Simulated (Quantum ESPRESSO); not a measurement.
**CdS (Hawleyite): band edges against volume**

How do the gap and the masses of CdS (Hawleyite) follow its volume? The cell was relaxed beforehand at this level; its volume lies 3.5 % under that of the starting entry.

Main program and level: Quantum ESPRESSO 7.5; DFT LDA, scalar-relativistic, plane waves, GBRV ultrasoft pseudopotentials.

### Step 1. Set-up

Symmetry: F-43m, No. 216, cubic system. Conventional cell: a = 5.764 Å, b = 5.764 Å, c = 5.764 Å, α = 90.00°, β = 90.00°, γ = 90.00°. Nearest to Cd lie 4 S at 2.50 Å. Nearest to S lie 4 Cd at 2.50 Å. Farther neighbours and most contacts between anions are not listed.

### Step 2. Ground state

The ground state of the cell from which the strained cells are made.

scf.in reads:

```
 &control
    calculation='scf',
    prefix='x',
    outdir='./tmp',
    pseudo_dir='./pseudo',
    tprnfor=.true.,
    tstress=.true.,
 /
 &system
    ibrav=0,
    nat=2,
    ntyp=2,
    ecutwfc=40.0,
    ecutrho=240.0,
    occupations='fixed',
    nbnd=11,
 /
 &electrons
    conv_thr=1.0d-12,
    mixing_beta=0.7,
    electron_maxstep=100,
 /
ATOMIC_SPECIES
 Cd    112.4140  Cd.upf
 S      32.0600  S.upf
CELL_PARAMETERS angstrom
     0.000000000    2.882158715    2.882158715
     2.882158715    0.000000000    2.882158715
     2.882158715    2.882158715    0.000000000
ATOMIC_POSITIONS crystal
 Cd     0.000000000   0.000000000   0.000000000
 S      0.750000000   0.750000000   0.750000000
K_POINTS automatic
 6 6 6 0 0 0
```

The run is started by

```bash
OMP_NUM_THREADS=1 mpirun -n 4 pw.x -nk 4 -in scf.in > scf.out
```

Output:

```text
Program PWSCF v.7.5

     This program is part of the open-source Quantum ESPRESSO suite
     for quantum simulation of materials; please cite
         "P. Giannozzi et al., J. Phys.:Condens. Matter 21 395502 (2009);
         "P. Giannozzi et al., J. Phys.:Condens. Matter 29 465901 (2017);
         "P. Giannozzi et al., J. Chem. Phys. 152 154105 (2020);
     in publications or presentations arising from this work. More details at

     Message from routine setup:
[...]
Computing stress (Cartesian axis) and pressure

     negative rho (up, down):  2.144E-02 0.000E+00
          total   stress  (Ry/bohr**3)                   (kbar)     P=       -0.93
  -0.00000631   0.00000000   0.00000000           -0.93        0.00        0.00
   0.00000000  -0.00000631   0.00000000            0.00       -0.93        0.00
   0.00000000   0.00000000  -0.00000631            0.00        0.00       -0.93

     Writing all to output data dir ./tmp/x.save/ :
     XML data file, charge density, pseudopotentials, collected wavefunctions

   JOB DONE.
[key lines of the parts left out:]
!    total energy              =    -138.69746010 Ry
convergence has been achieved in  13 iterations
```

It took 2.9 s on 4 MPI ranks of Arm Neoverse V2, shared host; peak memory 0.08 GiB.

This step gave:

```
free energy                  : -1887.0751 eV
energy per atom              : -943.5375 eV
volume per atom              : 23.94 Å³
pressure                     : -0.09300 GPa
gap on the ground-state mesh : 0.9012 eV
```

At this level the gap is 0.90 eV on the k-mesh of the self-consistent run, which can miss the band edges.

### Step 3. Cell, V/V0 = 1

The unstrained member of the series.

Edit scf.in of step 2 so:

```diff
@@ -14,7 +14,8 @@
     ecutrho=240.0,
-    occupations='fixed',
-    nbnd=11,
+    occupations='smearing',
+    smearing='gaussian',
+    degauss=0.001,
  /
  &electrons
-    conv_thr=1.0d-12,
+    conv_thr=1.0d-10,
     mixing_beta=0.7,
```

Output:

```text
[banner, memory and clock lines left out]
Program PWSCF v.7.5

     Message from routine setup:
     using ibrav=0 with symmetry is DISCOURAGED, use correct ibrav instead

     G-vector sticks info

     bravais-lattice index     =            0
     lattice parameter (alat)  =       7.7025  a.u.
     unit-cell volume          =     323.1322 (a.u.)^3
     number of atoms/cell      =            2
     number of atomic types    =            2
[...]
Computing stress (Cartesian axis) and pressure

     negative rho (up, down):  2.144E-02 0.000E+00
          total   stress  (Ry/bohr**3)                   (kbar)     P=       -0.92
  -0.00000625   0.00000000   0.00000000           -0.92        0.00        0.00
   0.00000000  -0.00000625  -0.00000000            0.00       -0.92       -0.00
  -0.00000000  -0.00000000  -0.00000625           -0.00       -0.00       -0.92

     XML data file, charge density, pseudopotentials, collected wavefunctions
[key lines of the parts left out:]
!    total energy              =    -138.69746010 Ry
the Fermi energy is     6.3382 ev
convergence has been achieved in   9 iterations
```

The job ended after 2.5 s (4 MPI ranks; peak memory 0.08 GiB; 9.8 s of CPU time).

The pressure is -0.09 GPa.

The run ends at a pressure of -0.09 GPa.

### Step 4. Band edges, V/V0 = 1

Central differences along 13 directions give the curvature at each extremum. Two step lengths are used, which the caption names.

bands.in reads:

```
 &control
  verbosity = 'high'
    calculation='bands',
    prefix='x',
    outdir='./tmp',
    pseudo_dir='./pseudo',
 /
 &system
  nbnd = 17
    ibrav=0,
    nat=2,
    ntyp=2,
    ecutwfc=40.0,
    ecutrho=240.0,
    occupations='smearing',
    smearing='gaussian',
    degauss=0.001,
 /
 &electrons
  diago_full_acc = .true.
  diago_thr_init = 1.0d-9
    conv_thr=1.0d-10,
    mixing_beta=0.7,
    electron_maxstep=100,
 /
ATOMIC_SPECIES
 Cd    112.4140  Cd.upf
 S      32.0600  S.upf
CELL_PARAMETERS angstrom
     0.000000000    2.882158715    2.882158715
     2.882158715    0.000000000    2.882158715
     2.882158715    2.882158715    0.000000000
ATOMIC_POSITIONS crystal
 Cd     0.000000000   0.000000000   0.000000000
 S      0.750000000   0.750000000   0.750000000
K_POINTS crystal
 106
   0.000000000  0.000000000  0.000000000 1
   0.000000000  0.003669678  0.003669678 1
   0.003669678  0.000000000  0.003669678 1
   0.003669678  0.003669678  0.000000000 1
   0.002594855  0.002594855  0.005189709 1
  -0.002594855  0.002594855  0.000000000 1
   0.002594855  0.005189709  0.002594855 1
  -0.002594855  0.000000000  0.002594855 1
      [... 98 more points cut here ...]
```

The run is started by

```bash
OMP_NUM_THREADS=1 mpirun -n 4 pw.x -nk 4 -in bands.in > bands.out
```

Output:

```text
[banner, memory and clock lines left out]
Program PWSCF v.7.5

     Atomic positions and unit cell read from directory:
     ./tmp/x.save/

     Message from routine setup:
     using ibrav=0 with symmetry is DISCOURAGED, use correct ibrav instead

     G-vector sticks info

     bravais-lattice index     =            0
     lattice parameter (alat)  =       7.7025  a.u.
     unit-cell volume          =     323.1322 (a.u.)^3
     number of atoms/cell      =            2
     number of atomic types    =            2
     number of electrons       =        18.00
[...]
k = 0.0052-0.0000 0.0000 (  1411 PWs)   bands (ev):

    -6.8085  -2.0727  -2.0727  -2.0727  -1.5349  -1.5348   5.8204   5.8224
[...]
18.9476

          k =-0.0000 0.0052 0.0000 (  1411 PWs)   bands (ev):

[...]
18.9476

          k = 0.0000-0.0000 0.0052 (  1411 PWs)   bands (ev):

[...]
18.9476

     [... levels at further points cut ...]
          k = 0.0112-0.0112-0.0112 (  1393 PWs)   bands (ev):

    -6.8073  -2.0722  -2.0722  -2.0719  -1.5348  -1.5348   5.7864   5.8204
     5.8204   6.7568  12.1013  12.1115  12.1115  17.0576  17.2089  17.2089
    18.9253

     XML data file, pseudopotentials, collected wavefunctions
```

The job ended after 9.3 s (4 MPI ranks; peak memory 0.08 GiB; 37 s of CPU time).

Principal masses from central differences at 0.008 and 0.03 1/Å; none where several bands meet, where no mass tensor could be fitted or where the gap at the point is too small for a parabola; 0.04 and 0.08 1/Å away from Γ, extrapolated to zero step, since the plane-wave count jumps with k. Band extrema:

```
      band  point  k1  k2  k3  valleys in the zone  degeneracy  E - E_VBM (eV)  direct gap there (eV)  m1 (m_e)  m2 (m_e)  m3 (m_e)  DOS mass of one valley (m_e)  conductivity mass (m_e)  non-parabolicity (1/eV)
conduction      Γ   0   0   0                    1           1          0.9012                 0.9012     0.101     0.101     0.101                         0.101                    0.101                      1.1
   valence      Γ   0   0   0                    1           3               0                 0.9012         -         -         -                             -                        -                        -
```

The gap is 0.901 eV. Spin–orbit coupling, left out, would remix the top valence bands.

### Step 5. Cell, V/V0 = 0.98

The volume is imposed; shape and ions relax where symmetry leaves them free.

The cell differs from the one that the last finished run ended in (a 4.076 → 4.049 Å, b 4.076 → 4.049 Å, c 4.076 → 4.049 Å).

Edit scf.in of step 3 so:

```diff
@@ -27,5 +27,5 @@
 CELL_PARAMETERS angstrom
-     0.000000000    2.882158715    2.882158715
-     2.882158715    0.000000000    2.882158715
-     2.882158715    2.882158715    0.000000000
+     0.000000000    2.862814785    2.862814785
+     2.862814785    0.000000000    2.862814785
+     2.862814785    2.862814785    0.000000000
 ATOMIC_POSITIONS crystal
```

The run is started by

```bash
OMP_NUM_THREADS=1 mpirun -n 4 pw.x -nk 4 -in scf.in > scf.out
```

Output:

```text
[banner, memory and clock lines left out]
Program PWSCF v.7.5

     Message from routine setup:
     using ibrav=0 with symmetry is DISCOURAGED, use correct ibrav instead

     G-vector sticks info

     bravais-lattice index     =            0
     lattice parameter (alat)  =       7.6508  a.u.
     unit-cell volume          =     316.6696 (a.u.)^3
     number of atoms/cell      =            2
     number of atomic types    =            2
[...]
Computing stress (Cartesian axis) and pressure

     negative rho (up, down):  2.147E-02 0.000E+00
          total   stress  (Ry/bohr**3)                   (kbar)     P=       13.54
   0.00009206   0.00000000   0.00000000           13.54        0.00        0.00
   0.00000000   0.00009206  -0.00000000            0.00       13.54       -0.00
  -0.00000000  -0.00000000   0.00009206           -0.00       -0.00       13.54

     XML data file, charge density, pseudopotentials, collected wavefunctions
[key lines of the parts left out:]
!    total energy              =    -138.69707849 Ry
the Fermi energy is     6.6226 ev
convergence has been achieved in   9 iterations
```

It took 2.5 s on 4 MPI ranks; peak memory 0.18 GiB; 9.7 s of CPU time.

The pressure is 1.35 GPa.

The run ends at a pressure of 1.35 GPa.

### Step 6. Band edges, V/V0 = 0.98

bands.in reads:

```
 &control
  verbosity = 'high'
    calculation='bands',
    prefix='x',
    outdir='./tmp',
    pseudo_dir='./pseudo',
 /
 &system
  nbnd = 17
    ibrav=0,
    nat=2,
    ntyp=2,
    ecutwfc=40.0,
    ecutrho=240.0,
    occupations='smearing',
    smearing='gaussian',
    degauss=0.001,
 /
 &electrons
  diago_full_acc = .true.
  diago_thr_init = 1.0d-9
    conv_thr=1.0d-10,
    mixing_beta=0.7,
    electron_maxstep=100,
 /
ATOMIC_SPECIES
 Cd    112.4140  Cd.upf
 S      32.0600  S.upf
CELL_PARAMETERS angstrom
     0.000000000    2.862814785    2.862814785
     2.862814785    0.000000000    2.862814785
     2.862814785    2.862814785    0.000000000
ATOMIC_POSITIONS crystal
 Cd     0.000000000   0.000000000   0.000000000
 S      0.750000000   0.750000000   0.750000000
K_POINTS crystal
 106
   0.000000000  0.000000000  0.000000000 1
   0.000000000  0.003645049  0.003645049 1
   0.003645049  0.000000000  0.003645049 1
   0.003645049  0.003645049  0.000000000 1
   0.002577439  0.002577439  0.005154878 1
  -0.002577439  0.002577439  0.000000000 1
   0.002577439  0.005154878  0.002577439 1
  -0.002577439  0.000000000  0.002577439 1
      [... 98 more points cut here ...]
```

The run is started by

```bash
OMP_NUM_THREADS=1 mpirun -n 4 pw.x -nk 4 -in bands.in > bands.out
```

Output:

```text
[banner, memory and clock lines left out]
Program PWSCF v.7.5

     Atomic positions and unit cell read from directory:
     ./tmp/x.save/

     Message from routine setup:
     using ibrav=0 with symmetry is DISCOURAGED, use correct ibrav instead

     G-vector sticks info

     bravais-lattice index     =            0
     lattice parameter (alat)  =       7.6508  a.u.
     unit-cell volume          =     316.6696 (a.u.)^3
     number of atoms/cell      =            2
     number of atomic types    =            2
     number of electrons       =        18.00
[...]
k = 0.0052-0.0000 0.0000 (  1363 PWs)   bands (ev):

    -6.6682  -1.8854  -1.8854  -1.8854  -1.3176  -1.3176   6.0981   6.1000
[...]
19.2779

          k =-0.0000 0.0052 0.0000 (  1363 PWs)   bands (ev):

[...]
19.2779

          k = 0.0000-0.0000 0.0052 (  1363 PWs)   bands (ev):

[...]
19.2779

     [... levels at further points cut ...]
          k = 0.0112-0.0112-0.0112 (  1363 PWs)   bands (ev):

    -6.6671  -1.8850  -1.8850  -1.8847  -1.3176  -1.3176   6.0648   6.0979
     6.0979   7.0735  12.3676  12.3776  12.3776  17.4438  17.5130  17.5130
    19.2560

     XML data file, pseudopotentials, collected wavefunctions
```

Wall time 9.3 s (4 MPI ranks); peak memory 0.18 GiB.

Principal masses from central differences at 0.008 and 0.03 1/Å; none where several bands meet, where no mass tensor could be fitted or where the gap at the point is too small for a parabola; 0.04 and 0.08 1/Å away from Γ, extrapolated to zero step, since the plane-wave count jumps with k. Band extrema:

| band | point | k1 | k2 | k3 | valleys in the zone | degeneracy | E - E_VBM (eV) | direct gap there (eV) | m1 (m_e) | m2 (m_e) | m3 (m_e) | DOS mass of one valley (m_e) | conductivity mass (m_e) | non-parabolicity (1/eV) |
| --- | --- | --- | --- | --- | --- | --- | --- | --- | --- | --- | --- | --- | --- | --- |
| conduction | Γ | 0 | 0 | 0 | 1 | 1 | 0.9413 | 0.9413 | 0.104 | 0.104 | 0.104 | 0.104 | 0.104 | 1.1 |
| valence | Γ | 0 | 0 | 0 | 1 | 3 | 0 | 0.9413 | - | - | - | - | - | - |

The gap is 0.941 eV, +40 meV against the first member of the series.

### Step 7. Cell, V/V0 = 1.02

The cell differs from the one that the last finished run ended in (a 4.049 → 4.103 Å, b 4.049 → 4.103 Å, c 4.049 → 4.103 Å).

Edit scf.in of step 5 so:

```diff
@@ -27,5 +27,5 @@
 CELL_PARAMETERS angstrom
-     0.000000000    2.862814785    2.862814785
-     2.862814785    0.000000000    2.862814785
-     2.862814785    2.862814785    0.000000000
+     0.000000000    2.901246415    2.901246415
+     2.901246415    0.000000000    2.901246415
+     2.901246415    2.901246415    0.000000000
 ATOMIC_POSITIONS crystal
```

The run is started by

```bash
OMP_NUM_THREADS=1 mpirun -n 4 pw.x -nk 4 -in scf.in > scf.out
```

Output:

```text
[banner, memory and clock lines left out]
Program PWSCF v.7.5

     Message from routine setup:
     using ibrav=0 with symmetry is DISCOURAGED, use correct ibrav instead

     G-vector sticks info

     bravais-lattice index     =            0
     lattice parameter (alat)  =       7.7535  a.u.
     unit-cell volume          =     329.5949 (a.u.)^3
     number of atoms/cell      =            2
     number of atomic types    =            2
[...]
Computing stress (Cartesian axis) and pressure

     negative rho (up, down):  2.139E-02 0.000E+00
          total   stress  (Ry/bohr**3)                   (kbar)     P=      -13.86
  -0.00009420   0.00000000  -0.00000000          -13.86        0.00       -0.00
  -0.00000000  -0.00009420   0.00000000           -0.00      -13.86        0.00
   0.00000000   0.00000000  -0.00009420            0.00        0.00      -13.86

     XML data file, charge density, pseudopotentials, collected wavefunctions
[key lines of the parts left out:]
!    total energy              =    -138.69723354 Ry
the Fermi energy is     6.0640 ev
convergence has been achieved in   9 iterations
```

Run time: 2.5 s. Hardware: 4 MPI ranks; peak memory 0.18 GiB; 9.7 s of CPU time.

The pressure is -1.39 GPa.

The run ends at a pressure of -1.39 GPa.

### Step 8. Band edges, V/V0 = 1.02

bands.in reads:

```
 &control
  verbosity = 'high'
    calculation='bands',
    prefix='x',
    outdir='./tmp',
    pseudo_dir='./pseudo',
 /
 &system
  nbnd = 17
    ibrav=0,
    nat=2,
    ntyp=2,
    ecutwfc=40.0,
    ecutrho=240.0,
    occupations='smearing',
    smearing='gaussian',
    degauss=0.001,
 /
 &electrons
  diago_full_acc = .true.
  diago_thr_init = 1.0d-9
    conv_thr=1.0d-10,
    mixing_beta=0.7,
    electron_maxstep=100,
 /
ATOMIC_SPECIES
 Cd    112.4140  Cd.upf
 S      32.0600  S.upf
CELL_PARAMETERS angstrom
     0.000000000    2.901246415    2.901246415
     2.901246415    0.000000000    2.901246415
     2.901246415    2.901246415    0.000000000
ATOMIC_POSITIONS crystal
 Cd     0.000000000   0.000000000   0.000000000
 S      0.750000000   0.750000000   0.750000000
K_POINTS crystal
 106
   0.000000000  0.000000000  0.000000000 1
   0.000000000  0.003693982  0.003693982 1
   0.003693982  0.000000000  0.003693982 1
   0.003693982  0.003693982  0.000000000 1
   0.002612039  0.002612039  0.005224079 1
  -0.002612039  0.002612039  0.000000000 1
   0.002612039  0.005224079  0.002612039 1
  -0.002612039  0.000000000  0.002612039 1
      [... 98 more points cut here ...]
```

The run is started by

```bash
OMP_NUM_THREADS=1 mpirun -n 4 pw.x -nk 4 -in bands.in > bands.out
```

Output:

```text
[banner, memory and clock lines left out]
Program PWSCF v.7.5

     Atomic positions and unit cell read from directory:
     ./tmp/x.save/

     Message from routine setup:
     using ibrav=0 with symmetry is DISCOURAGED, use correct ibrav instead

     G-vector sticks info

     bravais-lattice index     =            0
     lattice parameter (alat)  =       7.7535  a.u.
     unit-cell volume          =     329.5949 (a.u.)^3
     number of atoms/cell      =            2
     number of atomic types    =            2
     number of electrons       =        18.00
[...]
k = 0.0052-0.0000 0.0000 (  1411 PWs)   bands (ev):

    -6.9438  -2.2547  -2.2547  -2.2547  -1.7451  -1.7451   5.5550   5.5571
[...]
18.6292

          k =-0.0000 0.0052 0.0000 (  1411 PWs)   bands (ev):

[...]
18.6292

          k = 0.0000-0.0000 0.0052 (  1411 PWs)   bands (ev):

[...]
18.6292

     [... levels at further points cut ...]
          k = 0.0113-0.0113-0.0113 (  1411 PWs)   bands (ev):

    -6.9427  -2.2543  -2.2543  -2.2539  -1.7451  -1.7451   5.5202   5.5551
     5.5551   6.4524  11.8448  11.8551  11.8551  16.6850  16.9164  16.9164
    18.6066

     XML data file, pseudopotentials, collected wavefunctions
```

The job ended after 9.3 s (4 MPI ranks; peak memory 0.18 GiB).

Principal masses from central differences at 0.008 and 0.03 1/Å; none where several bands meet, where no mass tensor could be fitted or where the gap at the point is too small for a parabola; 0.04 and 0.08 1/Å away from Γ, extrapolated to zero step, since the plane-wave count jumps with k. Band extrema:

| band | point | k1 | k2 | k3 | valleys in the zone | degeneracy | E - E_VBM (eV) | direct gap there (eV) | m1 (m_e) | m2 (m_e) | m3 (m_e) | DOS mass of one valley (m_e) | conductivity mass (m_e) | non-parabolicity (1/eV) |
| --- | --- | --- | --- | --- | --- | --- | --- | --- | --- | --- | --- | --- | --- | --- |
| conduction | Γ | 0 | 0 | 0 | 1 | 1 | 0.8611 | 0.8611 | 0.0974 | 0.0974 | 0.0974 | 0.0974 | 0.0974 | 1.1 |
| valence | Γ | 0 | 0 | 0 | 1 | 3 | 0 | 0.8611 | - | - | - | - | - | - |

The gap is 0.861 eV, -40 meV against the first member of the series.

### Step 9. Cell, V/V0 = 0.96

The cell differs from the one that the last finished run ended in (a 4.103 → 4.021 Å, b 4.103 → 4.021 Å, c 4.103 → 4.021 Å).

Edit scf.in of step 7 so:

```diff
@@ -27,5 +27,5 @@
 CELL_PARAMETERS angstrom
-     0.000000000    2.901246415    2.901246415
-     2.901246415    0.000000000    2.901246415
-     2.901246415    2.901246415    0.000000000
+     0.000000000    2.843205849    2.843205849
+     2.843205849    0.000000000    2.843205849
+     2.843205849    2.843205849    0.000000000
 ATOMIC_POSITIONS crystal
```

The run is started by

```bash
OMP_NUM_THREADS=1 mpirun -n 4 pw.x -nk 4 -in scf.in > scf.out
```

Output:

```text
[banner, memory and clock lines left out]
Program PWSCF v.7.5

     Message from routine setup:
     using ibrav=0 with symmetry is DISCOURAGED, use correct ibrav instead

     G-vector sticks info

     bravais-lattice index     =            0
     lattice parameter (alat)  =       7.5984  a.u.
     unit-cell volume          =     310.2069 (a.u.)^3
     number of atoms/cell      =            2
     number of atomic types    =            2
[...]
Computing stress (Cartesian axis) and pressure

     negative rho (up, down):  2.150E-02 0.000E+00
          total   stress  (Ry/bohr**3)                   (kbar)     P=       29.77
   0.00020240   0.00000000  -0.00000000           29.77        0.00       -0.00
   0.00000000   0.00020240  -0.00000000            0.00       29.77       -0.00
  -0.00000000  -0.00000000   0.00020240           -0.00       -0.00       29.77

     XML data file, charge density, pseudopotentials, collected wavefunctions
[key lines of the parts left out:]
!    total energy              =    -138.69603364 Ry
the Fermi energy is     6.9177 ev
convergence has been achieved in  10 iterations
```

Run time: 2.6 s. Hardware: 4 MPI ranks; peak memory 0.18 GiB; 10 s of CPU time.

The pressure is 2.98 GPa.

The run ends at a pressure of 2.98 GPa.

(Continued in part 2 of 3.)

[Launcher and loader lines and one remark on files are left out of these logs.]

[Logs are printed without paths, hosts, clocks, repeated set-up lines and the standing remarks that a program may print on its own settings, such as how far it seeks lower states.]

[Hosts, paths, dates, database ids (printed as entryN), source tags and the programs' standing remarks are cut or masked in the printed files.]
